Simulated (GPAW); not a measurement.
# A GW chain in GPAW: Li2O (Fm-3m), part 2 of 2

How does a plane-wave GW calculation on Li2O (Fm-3m) run from the first input to the gap?

GPAW 26.7.0; PBE and many-body steps on it, plane waves. Known limits of the many-body steps: not at the basis limit.

So far. Step 3 (Bands along the symmetry lines): The gap is 4.988 eV, as in the run before at this level. Step 4 (Empty states on the mesh, 6×6×6 mesh, 87 bands): On this mesh the gap is 4.988 eV.

## 5. Screening and self-energy, 6×6×6 mesh, 77 bands, screening to 125 eV

G0W0 replaces the xc potential by the self-energy, built once from these orbitals. Only a window of levels is corrected, while the sums run over the empty bands that the input names.

This step: G0W0 on PBE, plane waves, PAW.

run.py

```python
import json
import numpy as np
from gpaw.mpi import world
from gpaw.response.g0w0 import G0W0

gw = G0W0('full.gpw',
    filename='gw',
    kpts=[0, 12],
    bands=(2, 6),
    ecut=125,
    nbands=77,
    integrate_gamma='WS',
    ppa=True)
gw.calculate()
res = {mode: {k: v for k, v in r.items() if k != 'sigma_eskwn'}
       for mode, r in gw.all_results.items()}

if world.rank == 0:
    with open('result.json', 'w') as f:
        json.dump(res, f, default=lambda x: x.tolist())
```

On the command line:

```
mpirun -n 4 gpaw python run.py
```

Numbers of over 12 decimals in the logs are rounded to 6 here.

The log of the run:

```text
Using integrator: PointIntegrator
FrequencyGridDescriptor(from 0.000+0.000j to 0.000+27.211j eV, 2 points)
Nonperiodic BCs:  [False False False]
Using integrator: PointIntegrator
FrequencyGridDescriptor(from 0.000+0.000j to 0.000+27.211j eV, 2 points)
Nonperiodic BCs:  [False False False]
  ___  _ _ _
 |   || | | |
 | | || | | |
 |__ ||_____|
 |___|

BZ k-points: Symmetries present (total): 48

  [... matrices ...]
216 k-points: 6 x 6 x 6 Monkhorst-Pack grid + [1/12,1/12,1/12]
16 k-points in the irreducible part of the Brillouin zone
       k-points in crystal coordinates                weights
   0:     0.00000000    0.00000000    0.00000000          1/216
   1:     0.16666667    0.16666667    0.00000000          6/216
   2:     0.16666667    0.16666667    0.16666667          8/216
   3:     0.33333333    0.16666667    0.16666667         12/216
   4:     0.33333333    0.33333333   -0.33333333         12/216
   5:     0.33333333    0.33333333    0.00000000          6/216
   6:     0.33333333    0.33333333    0.16666667         24/216
   7:     0.33333333    0.33333333    0.33333333          8/216
   8:     0.50000000    0.33333333   -0.33333333         24/216
   9:     0.50000000    0.33333333   -0.16666667         12/216
          ...
  15:     0.50000000    0.50000000    0.50000000          4/216

Distributing spins, k-points and bands (1 x 2 x 4) over 4 processes
Number of blocks: 1

Quasi particle states:
k-points (IBZ indices): [0, 12]
Band range: (2, 6)
  [... matrices ...]
Computational parameters:
Plane wave cut-off: 125 eV
Number of bands: 77
Coulomb cutoff: None
Broadening: 0.1 eV

fxc modes: GW
Kernel: RPA
Using Godby-Needs plasmon-pole approximation:
  Fitting energy: i*E0, E0 = 1.000 Hartree
Summing all q:

Calculating screened Coulomb potential
No Coulomb truncation
FrequencyGridDescriptor(from 0.000+0.000j to 0.000+27.211j eV, 2 points)
Removing empty qpoint cache files...

Calculating chi0 body with:
    Ground state adapter containing:
    Number of spins: 1
    Number of kpoints: 216
    Number of irreducible kpoints: 16
    Number of completely occupied states: 4
    Number of partially occupied states: 4
    Occupied states memory: 0.48828125 M / cpu

    Linear response parametrization:
    q_c: [1.3877787807814457e-17, 1.3877787807814457e-17, 1.3877787807814457e-17]
    Number of frequency points: 2
    Planewave cutoff: 125.0
    Number of bands: 77
    Number of planewaves: 65
    Broadening (eta): 1e-06
    comm.size: 4
    kncomm.size: 4
    blockcomm.size: 1

    Memory estimate of potentially large arrays:
        chi0_wGG: 0.128937 M / cpu
Integrating chi0 body.

Symmetries of q_c:
    Direct symmetries (Uq -> q): 48
    Indirect symmetries (TUq -> q): 0
In total 48 allowed symmetries.

  [... matrices ...]
16 groups of equivalent kpoints. 92.592593% reduction.

Integral kind: response function
Integrating chi0 head and wings.

Symmetries of q_c:
    Direct symmetries (Uq -> q): 48
    Indirect symmetries (TUq -> q): 0
In total 48 allowed symmetries.

  [... matrices ...]
16 groups of equivalent kpoints. 92.592593% reduction.

Integral kind: response function wings

Calculating chi0 body with:
    Ground state adapter containing:
    Number of spins: 1
    Number of kpoints: 216
    Number of irreducible kpoints: 16
    Number of completely occupied states: 4
    Number of partially occupied states: 4
[... the further q-points ...]

Results:
f:      Occupation numbers
eps:     KS-eigenvalues [eV]
vxc:     KS vxc [eV]
exx:     Exact exchange [eV]
sigma:   Self-energies [eV]
dsigma:  Self-energy derivatives
Z:       Renormalization factors
qp:      QP-energies [eV]

k-point 0 (0): (0.000, 0.000, 0.000)                GW
band       f     eps     vxc     exx   sigma  dsigma       Z      qp
                                                                   GW
   2   1.000   1.382 -20.052 -25.569   3.842  -0.276   0.784   0.069
   3   1.000   1.382 -20.052 -25.569   3.842  -0.276   0.784   0.069
   4   0.000   6.680 -11.222  -6.799  -3.306  -0.179   0.848   7.627
   5   0.000  13.379  -8.851  -3.423  -3.798  -0.167   0.857  14.776

k-point 1 (12): (0.500, 0.500, 0.000)                GW
band       f     eps     vxc     exx   sigma  dsigma       Z      qp
                                                                   GW
   2   1.000  -0.014 -17.780 -23.617   3.825  -0.280   0.781  -1.586
   3   1.000  -0.014 -17.780 -23.617   3.825  -0.280   0.781  -1.586
   4   0.000   6.370  -8.253  -3.985  -3.252  -0.163   0.860   7.244
   5   0.000  15.012 -12.815  -6.286  -4.368  -0.173   0.853  16.855
```

Run time: 25 s. Hardware: 4 MPI ranks of Arm Neoverse V2, shared host; peak memory 0.96 GiB; 99 s of CPU time.

This step gave:

| Quantity | Value |
| --- | --- |
| G0W0 gap on the points computed | 7.175 eV |
| least direct G0W0 gap on the computed points | 7.558 eV |
| Z at the valence top | 0.7836 |
| Z at the conduction bottom | 0.8595 |
| starting gap on the mesh | 4.988 eV |
| k of the valence top | 0, 0, 0 |
| k of the conduction bottom | 0.5, 0.5, 0 |

The gap on the mesh goes from 4.99 eV to 7.17 eV, a correction of +2.19 eV.

Limits: finite bands, cutoff and mesh. v1 is the top filled band, c1 the lowest empty one. The levels before and after the correction (eV, zero at the valence-band top of each column):

```csv
,conduction bottom,valence top
Kohn-Sham,4.99,0.00
G0W0,7.17,0.00
```

|  | level | energy (eV) |
| --- | --- | --- |
| Kohn-Sham | Γ v2-v1 | 0.000 |
| Kohn-Sham | Γ c1 | 5.297 |
| Kohn-Sham | Γ c2 | 11.997 |
| Kohn-Sham | (0.5 0.5 0) v2-v1 | -1.396 |
| Kohn-Sham | (0.5 0.5 0) c1 | 4.988 |
| Kohn-Sham | (0.5 0.5 0) c2 | 13.630 |
| G0W0 | Γ v2-v1 | 0.000 |
| G0W0 | Γ c1 | 7.558 |
| G0W0 | Γ c2 | 14.706 |
| G0W0 | (0.5 0.5 0) v2-v1 | -1.655 |
| G0W0 | (0.5 0.5 0) c1 | 7.175 |
| G0W0 | (0.5 0.5 0) c2 | 16.786 |

## 6. Where the time went

Times are wall times on 4 MPI ranks of Arm Neoverse V2, shared host, good to a factor of about two.

```csv
step,time,share,memory (GiB)
ground state,3.8 s,10 %,0.58
bands along the symmetry lines,3.5 s,9 %,0.58
empty states on the mesh,5.2 s,14 %,0.87
screening and self-energy,25 s,67 %,0.96
```

## 7. What came out

```json
{
  "PBE gap": "4.99 eV, indirect",
  "G0W0 gap on the mesh": "7.17 eV",
  "GW settings": "6×6×6 mesh, 77 bands, screening to 125 eV, Godby-Needs plasmon pole",
  "known limits": "not at the basis limit"
}
```

**Reading.** G0W0 moves the gap on the mesh from 4.99 eV to 7.17 eV (+2.19 eV), with Z of 0.78 and 0.86 at the edges. Only 2 of the mesh's irreducible points were corrected, so a valley elsewhere could overtake. The dearest step here is «screening and self-energy». Bands and cutoff are finite, so the gap is not at the basis limit. The miss can reach some tenths of an eV and take either sign; the mesh is an error of its own. These stock PAW sets were not made for GW. In the G0W0 run levels were corrected at 2 k points alone, so a gap called «on the mesh» is the least over those, and an edge elsewhere would be missed.

[Paths, hosts, dates, memory and timing lines, banners, echoed tables and standing remarks are left out of the program output.]

[Logs are printed without paths, hosts, clocks, repeated set-up lines and the standing remarks that a program may print on its own settings, such as how far it seeks lower states.]

[Runs of the session that timed out or met a known fault of the program may be left out.]

[Hosts, paths, dates, database ids (printed as entryN), source tags and the programs' standing remarks are cut or masked in the printed files.]
